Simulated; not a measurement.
# MnPt3: which magnetic order is lowest

Wanted: the moments of MnPt3 and the energy of each order that was tried.

Main program and level: unnamed code; PBE; plane-wave spin-polarised DFT, collinear, default PAW files, self-consistent single point.

Most raw output is cut from this account.

In doubt: couplings from runs with rigid moments are approximate, which bears on exchange couplings and what follows from them.

## 1. The structure

It takes space group Pm-3m (No. 221, cubic). Conventional cell: a = 3.900 Å, b = 3.900 Å, c = 3.900 Å, α = 90.00°, β = 90.00°, γ = 90.00°. Nearest to Mn lie 12 Pt at 2.76 Å. Nearest to Pt lie 4 Mn at 2.76 Å and 8 Pt at 2.76 Å. Farther neighbours are not listed.

## 2. Order 1, typed as ferro +

The first start has every moment pointing the same way.

File input.yaml:

```yaml
crystal:
  lattice:
    - [3.9, 0.0, 0.0]
    - [0.0, 3.9, 0.0]
    - [0.0, 0.0, 3.9]
  atoms:
    - { symbol: Mn, position: [0.0, 0.0, 0.0], spin: 3.5 }
    - { symbol: Pt, position: [0.0, 0.5, 0.5] }
    - { symbol: Pt, position: [0.5, 0.0, 0.5] }
    - { symbol: Pt, position: [0.5, 0.5, 0.0] }
magnetization:
  spin_polarized: true
kpoints:
  mp_grid: { grid: [12, 12, 12] }
hamiltonian:
  xc: pbe
scf:
  occupations: { method: fermi_dirac, width: 0.05 }
  lower_state_search: "off"
checkpoint:
  write: ground.run
  compress: false
  write_wavefunctions: false
  write_every: 100000
output:
  write_density: true
  write_potential: true
  elf: true
  volumetric_format: npy
```

The run is started by

```bash
> dft run input.yaml --threads 2 --pin off --max-ram 5120MiB --backend cpu --events-out ev --progress --plain --runs-dir out
```

It took 33 s on 2 threads of Arm Neoverse N1, shared host; peak memory 0.54 GiB.

Site moment by atom:

```tsv
atom	site moment (μB)
Mn1	3.76
Pt2	0.15
Pt3	0.15
Pt4	0.15
```

The run ends ferromagnetic, with moments up to 3.76 μB.

Spin density in the ac plane at fractional y = 0.000, with atoms of Mn and Pt within 0.2 Å of it.

Ten even steps from '_' (0.0 e/Å³) to '@' (6.9 e/Å³), each cell a mean:
```
##==..__________________::++
::..______________________::
____________________________
____________________________
____________________________
____________________________
____________________________
____________________________
____________________________
____________________________
____________________________
....______________________..
++--..__________________..==
@@++..__________________::##
```
Columns run along a (3.9 Å), rows up along c (3.9 Å). Atoms in or near the plane, at fractional coordinates: Mn at (0.00, 0.00), Pt at (0.50, 0.50).

Valence density in the ac plane at fractional y = 0.000, with atoms of Mn and Pt within 0.2 Å of it. It is the smooth field of the valence electrons, not physical close to the nuclei.

Ten even steps from '0' (0 e/Å³) to '9' (25 e/Å³), each cell a mean:
```
74100000000015
21000000000001
00000000000000
00000000000000
00000011100000
00000233310000
00000244310000
00000234310000
00000122200000
00000000000000
00000000000000
10000000000001
63000000000014
96100000000027
```
Columns run along a (3.9 Å), rows up along c (3.9 Å). Atoms in or near the plane, at fractional coordinates: Mn at (0.00, 0.00), Pt at (0.50, 0.50).

ELF in the ac plane at fractional y = 0.000, with atoms of Mn and Pt within 0.2 Å of it. It is the smooth field of the valence electrons, not physical close to the nuclei.

Ten even steps from '0' (0.13) to '9' (0.88), each cell a mean:
```
97400000000158
65200111110035
21001222221001
00012334322100
00123566542210
00124677753210
00124677764210
00124677763210
00123566653210
00122344432100
10012222221000
53101111110024
87300000000157
98510000000269
```
Columns run along a (3.9 Å), rows up along c (3.9 Å). Atoms in or near the plane, at fractional coordinates: Mn at (0.00, 0.00), Pt at (0.50, 0.50).

## 3. Start 2: antiferro q=(0,1/2,1/2) +−

Wavevectors q are in fractions of the reciprocal vectors of the first cell as typed.

Now an order with opposed moments, at the same cutoff and smearing.

This order needs a doubled cell of 8 atoms.

input.yaml, the sections that differ from step 2:

```yaml
crystal:
  lattice:
    - [3.9, 0.0, 0.0]
    - [0.0, 7.8, 0.0]
    - [0.0, 3.9, 3.9]
  atoms:
    - { symbol: Mn, position: [0.0, 0.0, 0.0], spin: 3.5 }
    - { symbol: Mn, position: [0.0, 0.5, 0.0], spin: -3.5 }
    - { symbol: Pt, position: [0.0, 0.0, 0.5] }
    - { symbol: Pt, position: [0.0, 0.5, 0.5] }
    - { symbol: Pt, position: [0.5, 0.75, 0.5] }
    - { symbol: Pt, position: [0.5, 0.25, 0.5] }
    - { symbol: Pt, position: [0.5, 0.25, 0.0] }
    - { symbol: Pt, position: [0.5, 0.75, 0.0] }
kpoints:
  mp_grid: { grid: [12, 6, 12] }
# magnetization, hamiltonian, scf, checkpoint: as in step 2
# output: removed
```

Wall time 79 s (2 threads); peak memory 1.4 GiB.

Site moment by atom:

```tsv
atom	site moment (μB)
Mn1	3.74
Mn2	-3.74
Pt3	0.00
Pt4	0.00
Pt5	0.00
Pt6	0.00
Pt7	0.00
Pt8	0.00
```

The run ends antiferromagnetic, with moments up to 3.74 μB, 7.67 meV an atom above the first run in free energy.

## 4. Run 3 (antiferro q=(1/2,1/2,1/2) +−)

A self-consistent run from these starting moments shows which magnetic state they lead to.

This order needs a doubled cell of 8 atoms.

This run holds the same structure in another cell (a 3.900 → 7.800 Å, b 7.800 → 5.515 Å, α 45.0 → 60.0°, β 90.0 → 45.0°, γ 90.0 → 45.0°).

input.yaml, the sections that differ from step 3:

```yaml
crystal:
  lattice:
    - [7.8, 0.0, 0.0]
    - [3.9, 3.9, 0.0]
    - [3.9, 0.0, 3.9]
  atoms:
    - { symbol: Mn, position: [0.0, 0.0, 0.0], spin: 3.5 }
    - { symbol: Mn, position: [0.5, 0.0, 0.0], spin: -3.5 }
    - { symbol: Pt, position: [0.5, 0.5, 0.5] }
    - { symbol: Pt, position: [0.0, 0.5, 0.5] }
    - { symbol: Pt, position: [0.0, 0.0, 0.5] }
    - { symbol: Pt, position: [0.5, 0.0, 0.5] }
    - { symbol: Pt, position: [0.0, 0.5, 0.0] }
    - { symbol: Pt, position: [0.5, 0.5, 0.0] }
kpoints:
  mp_grid: { grid: [6, 12, 12] }
# magnetization, hamiltonian, scf, checkpoint: as in step 3
```

The job ended after 26 s (2 threads; peak memory 0.81 GiB).

Site moment by atom:

```tsv
atom	site moment (μB)
Mn1	3.72
Mn2	-3.72
Pt3	0.00
Pt4	0.00
Pt5	0.00
Pt6	0.00
Pt7	0.00
Pt8	0.00
```

The run ends antiferromagnetic, with moments up to 3.72 μB, 49.1 meV an atom above the first run in free energy.

## 5. Run 4 (antiferro q=(0,0,1/2) +−)

The density is converged from the given moments; the state reached depends on that start.

This order needs a doubled cell of 8 atoms.

This run holds the same structure in another cell (a 7.800 → 3.900 Å, b 5.515 → 3.900 Å, c 5.515 → 7.800 Å, α 60.0 → 90.0°, β 45.0 → 90.0°, γ 45.0 → 90.0°).

input.yaml, the sections that differ from step 4:

```yaml
crystal:
  lattice:
    - [3.9, 0.0, 0.0]
    - [0.0, 3.9, 0.0]
    - [0.0, 0.0, 7.8]
  atoms:
    - { symbol: Mn, position: [0.0, 0.0, 0.0], spin: 3.5 }
    - { symbol: Mn, position: [0.0, 0.0, 0.5], spin: -3.5 }
    - { symbol: Pt, position: [0.0, 0.5, 0.25] }
    - { symbol: Pt, position: [0.0, 0.5, 0.75] }
    - { symbol: Pt, position: [0.5, 0.0, 0.25] }
    - { symbol: Pt, position: [0.5, 0.0, 0.75] }
    - { symbol: Pt, position: [0.5, 0.5, 0.0] }
    - { symbol: Pt, position: [0.5, 0.5, 0.5] }
kpoints:
  mp_grid: { grid: [12, 12, 6] }
# magnetization, hamiltonian, scf, checkpoint: as in step 4
```

Run time: 75 s. Hardware: 2 threads; peak memory 1.3 GiB; 2.5 min of CPU time.

The run ends antiferromagnetic, with moments up to 3.74 μB, 10.1 meV an atom above the first run in free energy.

## 6. The states side by side

Lowest of the starts tried; no proof of the ground state. Ranking, by row:

```tsv
typed order	final state	order kept	energy over the lowest (meV an atom)	energy (meV a magnetic atom)	largest moment (μB)	net moment (μB a cell)	atoms
ferro +	ferromagnetic	yes	0	0	3.76	4.218	4
antiferro q=(0,1/2,1/2) +-	antiferromagnetic	yes	7.666	30.66	3.737	0	8
antiferro q=(0,0,1/2) +-	antiferromagnetic	yes	10.14	40.56	3.741	0	8
antiferro q=(1/2,1/2,1/2) +-	antiferromagnetic	yes	49.08	196.3	3.722	0	8
```

## 7. Do the couplings give these energies?

Couplings from a run on the lowest state (rigid moments), the nearest shells, then any above a tenth of the largest J:

```tsv
pair	distance (Å)	mean J (meV)	range within the shell (meV)
Mn–Mn	3.90	8.22	0
Mn–Mn	5.52	-2.08	0
Mn–Mn	6.75	1.93	0
Mn–Mn	7.80	-0.985	0
Mn–Mn	8.72	0.0512	0
Mn–Mn	9.55	0.157	0
```

With E = −Σ J e·e over ordered pairs, summed pair by pair out to 11.03 Å, the orders cost (meV a magnetic atom):

```tsv
typed order	self-consistent	from the couplings
ferro +	0.0	0.0
antiferro q=(0,1/2,1/2) +-	30.7	39.2
antiferro q=(0,0,1/2) +-	40.6	36.3
antiferro q=(1/2,1/2,1/2) +-	196.3	131.9
```

## 8. What came out

```yaml
lowest_state_found: ferromagnetic (typed ferro +)
largest_site_moment_in_that_state: 3.76 μB
net_moment_a_cell_in_that_state: 4.22 μB
next_state: antiferromagnetic, 30.7 meV a magnetic atom higher
```

What this shows: Of the runs that finished, the ferromagnetic state from the start «ferro +» lies lowest, with moments up to 3.76 μB, 31 meV a magnetic atom below the next, an antiferromagnetic state. The moments on Mn change by no more than 1 % between the orders, so they keep their size. The couplings rank the orders otherwise than the self-consistent runs; why was not tested.

To bear in mind: Only free energies at a smearing of 0.05 eV are compared; with states at the Fermi level the differences shift at zero width. Only 4 distinct collinear end states were compared; further patterns, canted and longer-period orders are not in the ranking. The cell is a database entry; whether it is the phase that this substance takes at low temperature was not checked, so the results belong to this structure alone. The program's own search for lower states was off in the run that this rests on.

[Logs and program files are shortened in this print: banners, set-up blocks, solver, clock and traceback lines can be left out without a mark of their own.]

[Logs are printed without paths, hosts, clocks, repeated set-up lines and the standing remarks that a program may print on its own settings, such as how far it seeks lower states.]

[Hosts, paths, dates, database ids (printed as entryN), source tags and the programs' standing remarks are cut or masked in the printed files.]

[Where a cell is said to come from a database of computed structures, the database is the Materials Project.]
